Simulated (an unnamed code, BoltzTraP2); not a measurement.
## Carriers in GaP

Aim: where do the bands of GaP have their extrema, how heavy are electrons and holes, and what Seebeck coefficient follows?

Main program and level: unnamed code; DFT LDA, scalar-relativistic, plane waves, PAW.

## (1) Starting point

The structure is cubic, space group F-43m (No. 216). The conventional cell has a = 5.451 Å, b = 5.451 Å, c = 5.451 Å, α = 90.00°, β = 90.00°, γ = 90.00°. Nearest to Ga lie 4 P at 2.36 Å. Nearest to P lie 4 Ga at 2.36 Å. Farther neighbours are not listed.

Structure file:

```cif
data_structure
_symmetry_space_group_name_H-M 'P 1'
_symmetry_Int_Tables_number 1
_cell_length_a 3.8541
_cell_length_b 3.8541
_cell_length_c 3.8541
_cell_angle_alpha 60.000
_cell_angle_beta 60.000
_cell_angle_gamma 60.000
_cell_volume 40.48
loop_
_atom_site_label
_atom_site_type_symbol
_atom_site_fract_x
_atom_site_fract_y
_atom_site_fract_z
_atom_site_occupancy
Ga1 Ga 0.00000 0.00000 0.00000 1
P2 P 0.75000 0.75000 0.75000 1
```

## (2) A first look on a coarse mesh

A coarse mesh with broad smearing shows cheaply whether there is a gap and how far the cell is from rest. The later settings follow from it.

Input file input.yaml:

```yaml
crystal:
  lattice:
    - [0.0, 2.72525, 2.72525]
    - [2.72525, 0.0, 2.72525]
    - [2.72525, 2.72525, 0.0]
  atoms:
    - { symbol: Ga, position: [0.0, 0.0, 0.0] }
    - { symbol: P, position: [0.75, 0.75, 0.75] }
kpoints:
  mp_grid: { grid: [6, 6, 6] }
hamiltonian:
  xc: lda
scf:
  occupations: { method: gaussian, width: 0.1 }
output:
  forces: true
  stress: true
  eigenvalues: true
```

Started as:

```
dft run input.yaml --threads 2 --pin off --max-ram 5120MiB --backend cpu --events-out ev --progress --plain --runs-dir out
```

Numbers of over 12 decimals in the logs are rounded to 6 here.

Output:

```text
Engine: dft, aarch64-unknown-linux-gnu
Pseudopotentials: kind: paw
Pseudopotential: Ga, paw, valence charge 13, recommended cutoff 420 eV (normal), Ga.paw
Pseudopotential: P, paw, valence charge 5, recommended cutoff 420 eV (normal), P.paw
Functional definition: SPW92
  exchange = slater_x
  correlation = pw_c
Crystal: 2 atoms, lattice volume = 40.481 Å³
Basis set: ecut = 420 eV, 749 PW (Γ)
Bands: 13, of which v1, the nominal top of the filled ones, is band 9 counted from 1 (8 counted from 0)
Symmetry: 24 space group operations
Space group: F-43m (ITA 216), of the structure as read, at distance tolerance 3.4e-5 Å
k-points: 16 of 216 (time reversal used)
Non-local potential: Ga, projectors of the file, l = 0: 2, l = 1: 2, l = 2: 3, l = 3: 1
Non-local potential: P, projectors of the file, l = 0: 2, l = 1: 2, l = 2: 2
PAW form: soft (Blöchl's): semilocal exchange-correlation on the pseudo side does not see the compensation charge
PAW frozen core: Ga, regenerated for the run's functional, and the local potential with it (the file was generated under x = pbe(κ = 0.804, μ = 0.219515), c = pbe(β = 0.066725))
PAW frozen core: P, regenerated for the run's functional, and the local potential with it (the file was generated under x = pbe(κ = 0.804, μ = 0.219515), c = pbe(β = 0.066725))
PAW one-centre angular grid: Ga, 590 points (default); XC on 64 Gauss nodes
PAW one-centre angular grid: P, 110 points (default); XC on 64 Gauss nodes
Initial density: superposition of atomic densities (neutral atoms: chi_scale 0, normalization atom), corrected by the library's trained network
Initial wavefunctions: pseudopotential atomic-orbital guess
Functional: x = slater, c = lda
SCF iter   1: F=—  HF=-4433.744243 eV  |F-HF|=—  |Δ(HF+E_count)|=         —  Δρ=6.00e-3  dr2=1.48e-2  ethr=1.77e-3  ⟨swp⟩=6.1  Hψ=1343  notcnv=0
preconditioner: auto → none  [insulator: Δε(μ)=1.435 eV  Ē_g=15.498 eV  σ=0.100 eV  W_gap=1.00  n_scr=14 (ndim 8)  ℏωp=24.8 eV  f_vac=0.011  D(μ)=0.00/eV (n_scr^D=0)  ε∞_Penn≈3.6]
SCF iter   2: F=—  HF=-4433.739057 eV  |F-HF|=—  |Δ(HF+E_count)|=   5.19e-3  Δρ=2.96e-3  dr2=1.55e-3  ethr=8.21e-5  ⟨swp⟩=2.0  Hψ=377  notcnv=0
SCF iter   3: F=—  HF=-4433.738648 eV  |F-HF|=—  |Δ(HF+E_count)|=   4.09e-4  Δρ=9.40e-4  dr2=2.74e-4  ethr=8.63e-6  ⟨swp⟩=2.0  Hψ=357  notcnv=0
SCF iter   4: F=—  HF=-4433.738546 eV  |F-HF|=—  |Δ(HF+E_count)|=   1.02e-4  Δρ=3.47e-4  dr2=2.23e-5  ethr=1.52e-6  ⟨swp⟩=2.0  Hψ=350  notcnv=0
SCF iter   5: F=—  HF=-4433.738545 eV  |F-HF|=—  |Δ(HF+E_count)|=   1.01e-6  Δρ=1.85e-5  dr2=9.81e-8  ethr=1.24e-7  ⟨swp⟩=2.9  Hψ=361  notcnv=0
SCF iter   6: F=-4433.738545 eV  HF=-4433.738545 eV  |F-HF|=4.53e-9  |Δ(HF+E_count)|=   9.78e-9  Δρ=3.75e-6  dr2=6.86e-9  ethr=5.45e-10  ⟨swp⟩=4.3  Hψ=1142  notcnv=0
SCF 1 converged in 6 iterations: F = -4433.738545 eV  dr2 = 6.86e-9
  greatest PAW one-centre occupation: 0.994 electrons in one spin orbital (limit 2), on the Ga atom at site 0 (counted from 0), in its partial waves of l = 2
SCF converged after 6 iterations
Free energy (F): -4433.738545 eV
Harris-Foulkes:  -4433.738545 eV  (|F-HF|=4.53e-9)
Internal energy: -4433.738545 eV  (E = F + TS)
E sigma→0 (E₀):  -4433.738545 eV
Fermi energy:    7.591949 eV
--- Per-component energies (eV) ---
  E_band       = -64.404351
  E_kinetic    = 186.696896
  E_local      = -2206.027473  (includes V_loc(G=0)·N_el)
  E_nonlocal   = 462.041107
  E_hartree    = 1017.480559
  E_xc         = -130.094122
  E_vxc        = -119.631437  (∫ρ·V_xc dr)
  E_paw        = -2453.036283  (= ΣΔE_a)
  E_vpaw       = -422.446270  (= ΣTr[D̂ρ^β])
  E_aug_tail   = -0.000117  (compensation charges beyond the density's cutoff)
  E_ewald      = -1312.644944
  E_core_change = 1.845831  (= ΣΔE_core)
  E_smearing   = -0.000000  (= −TS)
  E_closure    = -0.000000  (closes the sum)
  Σ components = -4433.738545   (vs F -4433.738545, Δ=0.00e0)
--- Forces (eV/Å), atoms counted from 1 ---
  atom   1  Ga    -0.00000000    -0.00000000    -0.00000000
  atom   2  P      0.00000000    -0.00000000    -0.00000000
  max |Σ_I F_I| component: 1.48e-16 eV/Å
--- Stress (GPa, compression-positive) ---
       -2.730408      -0.000000      -0.000000
       -0.000000      -2.730408       0.000000
       -0.000000       0.000000      -2.730408
  P = ⅓ Tr σ = -2.7304 GPa (-27.304 kbar)
--- Band table (eV; the first three rows and the last of 16) ---
  k-point 0: bands = [... 5 lower, -5.6732, 6.8480, 6.8480, 6.8480, 8.4543, 10.6292, 10.6292, 10.6292]
  k-point 1: bands = [... 5 lower, -5.3172, 4.4042, 6.4703, 6.4703, 9.0909, 11.1818, 11.1818, 11.7258]
  k-point 2: bands = [... 5 lower, -4.3650, 1.5694, 5.9296, 5.9296, 8.5719, 11.5617, 11.5617, 14.2503]
  k-point 15: bands = [... 5 lower, -2.6005, 0.1418, 3.4274, 3.5340, 10.1911, 10.3705, 14.2598, 14.2846]
```

Run time: 1.1 s. Hardware: 2 threads of Arm Neoverse N1, shared host; peak memory 0.27 GiB.

Numbers from this step:

```yaml
free_energy: -4433.7385 eV
pressure: -2.730 GPa
energy_per_atom: -2216.8693 eV
volume_per_atom: 20.24 Å³
vbm_k: 0, 0, 0
cbm_k: 0, -0.5, -0.5
gap_on_the_ground_state_mesh: 1.491 eV
direct_gap_on_the_ground_state_mesh: 1.606 eV
```

The cell starts stretched (-2.7 GPa), and the mesh shows a gap of 1.49 eV.

## (3) Relaxing the structure

Band edges move by tens of meV for each per cent of volume, so cell and ions are relaxed before anything is read from the bands.

input.yaml, the sections that differ from step 2:

```yaml
kpoints:
  mp_grid: { grid: [8, 8, 8] }
scf:
  occupations: { method: gaussian, width: 0.02 }
output:
  forces: true
  stress: true
  eigenvalues: true
  write_density: true
  write_potential: true
  elf: true
  volumetric_format: npy
relax:
  adjacent_minimum: "off"
  f_tol: 0.005
  max_steps: 80
  cell: { stress_tol: 0.05 }
# crystal, hamiltonian: as in step 2
```

Output:

```text
[...]
Crystal: 2 atoms, lattice volume = 40.481 Å³
Basis set: ecut = 420 eV, 749 PW (Γ)
Bands: 13, of which v1, the nominal top of the filled ones, is band 9 counted from 1 (8 counted from 0)
Symmetry: 24 space group operations
[...]
k-points: 29 of 512 (time reversal used)
[...]
SCF iter   1: F=—  HF=-4433.760307 eV  |F-HF|=—  |Δ(HF+E_count)|=         —  Δρ=6.34e-3  dr2=1.69e-2  ethr=1.77e-3  ⟨swp⟩=6.5  Hψ=2583  notcnv=0
[...]
SCF iter   6: F=-4433.754006 eV  HF=-4433.754006 eV  |F-HF|=6.66e-9  |Δ(HF+E_count)|=   1.41e-8  Δρ=4.07e-6  dr2=8.53e-9  ethr=5.56e-10  ⟨swp⟩=10.6  Hψ=2683  notcnv=0
SCF 1 converged in 6 iterations: F = -4433.754006 eV  dr2 = 8.53e-9
[...]
relax step   1: F+E_penalty+E_count = -4433.75400642 eV  Δ(F+E_penalty+E_count) = +0.000e0 eV  max|allowed force component| = 2.591e-16 eV/Å  Δτ_max = 0.0000 Å  P = -2.749 GPa  Ω = 40.481 Å³  (6 SCF iters, dr2 threshold 1.00e-7 eV, accepted)
Crystal: 2 atoms, lattice volume = 39.560 Å³
[...]
iter 1 solved again at ethr=4.96e-6 eV; its pass at ethr=3.10e-3 eV (dr2=8.93e-4 eV) is discarded
[...]
SCF iter   5: F=-4433.764752 eV  HF=-4433.764752 eV  |F-HF|=3.06e-9  |Δ(HF+E_count)|=   3.75e-7  Δρ=1.51e-5  dr2=5.05e-8  ethr=1.11e-9  ⟨swp⟩=11.2  Hψ=3374  notcnv=0
SCF 2 converged in 5 iterations: F = -4433.764752 eV  dr2 = 5.05e-8
relax step   2: F+E_penalty+E_count = -4433.76475210 eV  Δ(F+E_penalty+E_count) = -1.075e-2 eV  max|allowed force component| = 5.089e-17 eV/Å  Δτ_max = 0.0000 Å  P = -0.861 GPa  Ω = 39.560 Å³  energy of the carried Pulay correction = +2.548e-4 eV  (5 SCF iters, dr2 threshold 2.00e-7 eV, accepted)
Crystal: 2 atoms, lattice volume = 39.154 Å³
[...]
SCF iter   4: F=-4433.765902 eV  HF=-4433.765902 eV  |F-HF|=2.12e-7  |Δ(HF+E_count)|=   7.81e-7  Δρ=2.39e-5  dr2=1.16e-7  ethr=1.11e-9  ⟨swp⟩=10.4  Hψ=3393  notcnv=0
SCF 3 converged in 4 iterations: F = -4433.765902 eV  dr2 = 1.16e-7
relax step   3: F+E_penalty+E_count = -4433.76590202 eV  Δ(F+E_penalty+E_count) = -1.150e-3 eV  max|allowed force component| = 7.633e-17 eV/Å  Δτ_max = 0.0000 Å  P = +0.052 GPa  Ω = 39.154 Å³  energy of the carried Pulay correction = +3.690e-4 eV  (4 SCF iters, dr2 threshold 2.00e-7 eV, accepted)
[...]
relax step   4: F+E_penalty+E_count = -4433.76589950 eV  Δ(F+E_penalty+E_count) = +2.513e-6 eV  max|allowed force component| = 7.864e-17 eV/Å  Δτ_max = 0.0000 Å  P = +0.001 GPa  Ω = 39.176 Å³  energy of the carried Pulay correction = +3.628e-4 eV  (4 SCF iters, dr2 threshold 6.71e-9 eV, accepted)
[...]
SCF iter   1: F=—  HF=-4433.765541 eV  |F-HF|=—  |Δ(HF+E_count)|=         —  Δρ=3.95e-5  dr2=1.17e-7  ethr=1.39e-6  ⟨swp⟩=2.9  Hψ=3481  notcnv=0
eigensolver tolerance schedule: the retry pair's looser diagonalisation over-reported the residual by 2138.94 of it (diagonalisation noise at 25.19 of the residual, at the tolerance the schedule requests for it); recorded, not acted on — ethr = c·dr2/N_el stays at c = 1.0e-1
[...]
SCF iter   2: F=—  HF=-4433.765545 eV  |F-HF|=—  |Δ(HF+E_count)|=   3.74e-6  Δρ=2.55e-5  dr2=7.78e-8  ethr=6.51e-10  ⟨swp⟩=2.7  Hψ=686  notcnv=0
[...]
SCF iter   5: F=-4433.765545 eV  HF=-4433.765545 eV  |F-HF|=6.37e-12  |Δ(HF+E_count)|=  3.55e-11  Δρ=3.11e-7  dr2=8.65e-12  ethr=1.00e-12  ⟨swp⟩=5.2  Hψ=2180  notcnv=0
SCF 5 converged in 5 iterations: F = -4433.765545 eV  dr2 = 8.65e-12
relax step   5: F+E_penalty+E_count = -4433.76554487 eV  Δ(F+E_penalty+E_count) = +3.546e-4 eV  max|allowed force component| = 5.435e-17 eV/Å  Δτ_max = 0.0000 Å  P = -0.005 GPa  Ω = 39.176 Å³  stress off target by 4.62e-3 GPa  SCF on the basis re-selected at this cell (its energy is not comparable with the rows above)  (5 SCF iters)
basis re-selected at this cell: Δ(F+E_penalty+E_count) = +3.546e-4 eV, ΔP = -0.005 GPa vs the last step (what re-selecting the basis moved, of the pressure what is left beyond the Pulay correction that the steps carried, after the strain that the cell walked since its last selection, with what the two solves' SCF thresholds leave and, on support functions, any second-order correction that the steps lacked; it is no m [...]
SCF converged after 5 iterations
Free energy (F): -4433.765545 eV
[...]
Internal energy: -4433.765545 eV  (E = F + TS)
E sigma→0 (E₀):  -4433.765545 eV
Fermi energy:    7.976979 eV
[...]
--- Stress (GPa, compression-positive) ---
       -0.004624      -0.000000      -0.000000
       -0.000000      -0.004624       0.000000
       -0.000000       0.000000      -0.004624
  P = ⅓ Tr σ = -0.0046 GPa (-0.046 kbar)
--- Band table (eV; the first three rows and the last of 29) ---
  k-point 0: bands = [... 5 lower, -5.5087, 7.2617, 7.2617, 7.2617, 9.1426, 11.0386, 11.0386, 11.0386]
  k-point 1: bands = [... 5 lower, -5.2976, 5.5793, 7.0151, 7.0151, 9.7185, 11.4059, 11.4059, 11.6762]
  k-point 2: bands = [... 5 lower, -4.6974, 3.2512, 6.5579, 6.5579, 9.3632, 11.9249, 11.9249, 13.6086]
  k-point 28: bands = [... 5 lower, -2.2470, 0.4738, 3.4835, 3.6265, 11.8601, 12.1655, 13.2567, 13.3183]
--- Relaxed structure (4 steps of the walk, 4 accepted, 1 SCFs on fresh bases) ---
  F+E_penalty+E_count = -4433.76554487 eV   max|allowed force component| = 5.435e-17 eV/Å   (the final SCF, on the basis selected at the relaxed cell)
  cell:  # Å, volume = 39.1760 Å³
    - [0, 2.695650, 2.695650]
    - [2.695650, 0, 2.695650]
    - [2.695650, 2.695650, 0]
  atoms:
    - { symbol: Ga, position: [0, 0, 0] }
    - { symbol: P, position: [0.750000, 0.750000, 0.750000] }
```

It took 9.5 s on 2 threads; peak memory 0.31 GiB; 18 s of CPU time.

Step by step:

| step | energy less that of the first step (eV) | largest force component (eV/Å) | pressure (GPa) | volume (Å³) |
| --- | --- | --- | --- | --- |
| 1 | 0.0000 | 0.0000 | -2.75 | 40.48 |
| 2 | -0.0107 | 0.0000 | -0.86 | 39.56 |
| 3 | -0.0119 | 0.0000 | 0.05 | 39.15 |
| 4 | -0.0119 | 0.0000 | 0.00 | 39.18 |
| 5* | -0.0115 | 0.0000 | 0.00 | 39.18 |

Relaxation steps marked * repeat the geometry before them on a plane-wave basis chosen anew for their cell, so energy and pressure can jump there.

The run keeps the 24 symmetry operations that it works with, so distortions that break them were not tested.

| conventional cell, symmetrised | before | after | change |
| --- | --- | --- | --- |
| a (Å) | 5.451 | 5.391 | -1.1 % |
| b (Å) | 5.451 | 5.391 | -1.1 % |
| c (Å) | 5.451 | 5.391 | -1.1 % |
| volume (Å³/atom) | 20.24 | 19.59 | -3.2 % |

Final coordinates:

```
Ga P
1.0
     0.00000    2.69565    2.69565
     2.69565    0.00000    2.69565
     2.69565    2.69565    0.00000
Ga P
1 1
Direct
  0.00000 0.00000 0.00000
  0.75000 0.75000 0.75000
```

This step gave:

| Quantity | Value |
| --- | --- |
| free energy | -4433.7655 eV |
| pressure | -0.004624 GPa |
| energy per atom | -2216.8828 eV |
| volume per atom | 19.59 Å³ |
| gap on the ground-state mesh | 1.431 eV |
| direct gap on the ground-state mesh | 1.881 eV |

Valence density in the ac plane of a cell with a along [110], b along [-110] and c along [001] of the cube at fractional y = 0.000, with atoms of Ga and P within 0.2 Å of it. It is the smooth field of the valence electrons, not physical close to the nuclei.

Ten steps, logarithmic in the rise over the least value, from '_' (0 e/Å³) to '@' (34 e/Å³), each cell a mean:
```
%%++::__________::++%%##--..________..--##
--::..__________..::----..____________..--
..________________......________________..
__________________________________________
__________________________________________
__________________________________________
__________________________________________
________......______________........______
______..::::::..__________....::::....____
____..::......::..________..::....::..____
__....::..__..::....____..::::____::::..__
::....::::..::::....::....::::::::::::....
**--::..::::::..::--**++::..::::::::..::++
@@**::..........::**@@%%==............==%%
```
Columns run along a (7.6 Å), rows up along c (5.4 Å), edges of the conventional cell, whose origin can differ from the input's. Atoms in or near the plane, at fractional coordinates: Ga at (0.50, 0.00), Ga at (0.00, 0.00), P at (0.75, 0.25), P at (0.25, 0.25).

Electrostatic potential energy in the ac plane of a cell with a along [110], b along [-110] and c along [001] of the cube at fractional y = 0.000, with atoms of Ga and P within 0.2 Å of it. With pseudopotentials it is smooth inside the atoms' cores, unlike the true potential.

Ten even steps from '_' (-55 eV) to '@' (11 eV), each cell a mean:
```
**++##@@@@@@@@@@##++**++**%%@@@@@@@@%%**++
****%%@@@@@@@@@@%%******##@@@@@@@@@@@@##**
%%%%@@@@@@@@@@@@@@%%%%%%@@@@@@@@@@@@@@@@%%
@@@@@@@@@@@@@@@@@@@@@@@@@@@@@@@@@@@@@@@@@@
@@@@@@@@@@@@@@@@@@@@@@@@@@@@@@@@@@@@@@@@@@
@@@@@@@@@@@@@@@@@@@@@@@@@@@@@@@@@@@@@@@@@@
@@@@@@@@@@@@@@@@@@@@@@@@@@@@@@@@@@@@@@@@@@
@@@@@@@@@@%%@@@@@@@@@@@@@@@@@@%%%%@@@@@@@@
@@@@@@%%++==++%%@@@@@@@@@@@@##====##@@@@@@
@@@@%%++..__..**@@@@@@@@@@##--____--%%@@@@
@@@@%%++______++%%@@@@@@@@##::____::##@@@@
##%%%%##::..--##%%%%####%%%%++....++%%%%##
++**##%%##**##%%##**++++**%%%%####%%%%**++
**++##%%@@@@@@%%**++**++**%%@@@@@@@@%%****
```
Columns run along a (7.6 Å; values clipped at the 3rd and 97th percentile), rows up along c (5.4 Å), edges of the conventional cell, whose origin can differ from the input's. Atoms in or near the plane, at fractional coordinates: Ga at (0.50, 0.00), Ga at (0.00, 0.00), P at (0.75, 0.25), P at (0.25, 0.25).

ELF in the ac plane of a cell with a along [110], b along [-110] and c along [001] of the cube at fractional y = 0.000, with atoms of Ga and P within 0.2 Å of it. It is the smooth field of the valence electrons, not physical close to the nuclei.

Values, 8 rows by 16 columns, each cell a mean:
```
0.11 0.22 0.25 0.22 0.20 0.25 0.25 0.14 0.11 0.22 0.25 0.22 0.20 0.25 0.25 0.14
0.26 0.22 0.12 0.04 0.03 0.08 0.19 0.25 0.26 0.22 0.12 0.04 0.03 0.08 0.19 0.25
0.11 0.07 0.04 0.03 0.03 0.03 0.06 0.10 0.11 0.07 0.04 0.03 0.03 0.03 0.06 0.10
0.02 0.04 0.13 0.27 0.30 0.18 0.06 0.02 0.02 0.04 0.13 0.27 0.30 0.18 0.06 0.02
0.04 0.21 0.52 0.70 0.72 0.61 0.32 0.07 0.04 0.21 0.52 0.70 0.72 0.61 0.32 0.07
0.21 0.54 0.70 0.27 0.17 0.60 0.65 0.29 0.21 0.54 0.70 0.27 0.17 0.60 0.65 0.29
0.27 0.55 0.85 0.54 0.39 0.82 0.69 0.33 0.27 0.55 0.85 0.54 0.39 0.82 0.69 0.33
0.11 0.23 0.56 0.71 0.70 0.66 0.33 0.09 0.11 0.23 0.56 0.71 0.70 0.66 0.33 0.09
```
Columns run along a (7.6 Å), rows up along c (5.4 Å), edges of the conventional cell, whose origin can differ from the input's. Atoms in or near the plane, at fractional coordinates: Ga at (0.50, 0.00), Ga at (0.00, 0.00), P at (0.75, 0.25), P at (0.25, 0.25).

## (4) Tighter thresholds

The runs that follow take small differences, which need a base closer to rest than an ordinary relaxation gives.

Input file input.yaml:

```yaml
crystal:
  lattice:
    - [0.0, 2.6956501222, 2.6956501222]
    - [2.6956501222, 0.0, 2.6956501222]
    - [2.6956501222, 2.6956501222, 0.0]
  atoms:
    - { symbol: Ga, position: [0.0, 0.0, 0.0] }
    - { symbol: P, position: [0.75, 0.75, 0.75] }
kpoints:
  mp_grid: { grid: [8, 8, 8] }
hamiltonian:
  xc: lda
scf:
  occupations: { method: fixed }
output:
  forces: true
  stress: true
  eigenvalues: true
relax:
  adjacent_minimum: "off"
  f_tol: 0.001
  max_steps: 60
  cell: { stress_tol: 0.01 }
```

Output:

```text
[...]
Crystal: 2 atoms, lattice volume = 39.176 Å³
Basis set: ecut = 420 eV, 749 PW (Γ)
Bands: 13, of which v1, the nominal top of the filled ones, is band 9 counted from 1 (8 counted from 0)
Symmetry: 24 space group operations
[...]
k-points: 29 of 512 (time reversal used)
[...]
k-point 28: bands = [... 5 lower, -2.2470, 0.4738, 3.4835, 3.6265, 11.8601, 12.1655, 13.2567, 13.3183]
--- Relaxed structure (1 steps of the walk, 1 accepted, 1 SCFs on fresh bases) ---
[...]
cell:  # Å, volume = 39.1760 Å³
    - [0.0, 2.6956501222, 2.6956501222]
    - [2.6956501222, 0.0, 2.6956501222]
    - [2.6956501222, 2.6956501222, 0.0]
  atoms:
    - { symbol: Ga, position: [0.0, 0.0, 0.0] }
    - { symbol: P, position: [0.75, 0.75, 0.75] }
[key lines of the parts left out:]
SCF converged after 6 iterations
Free energy (F): -4433.765545 eV
Fermi energy:    7.261653 eV
P = ⅓ Tr σ = -0.0046 GPa (-0.046 kbar)
```

The job ended after 3.9 s (2 threads; peak memory 0.3 GiB).

Little changed from the start: no atom moved by 0.005 Å and no cell edge by 0.1 %.

This step gave:

- pressure: -0.004623 GPa

[end of part 1 of 3]

[Launcher and loader lines and one remark on files are left out of these logs.]

[Logs are printed without paths, hosts, clocks, repeated set-up lines and the standing remarks that a program may print on its own settings, such as how far it seeks lower states.]

[Hosts, paths, dates, database ids (printed as entryN), source tags and the programs' standing remarks are cut or masked in the printed files.]
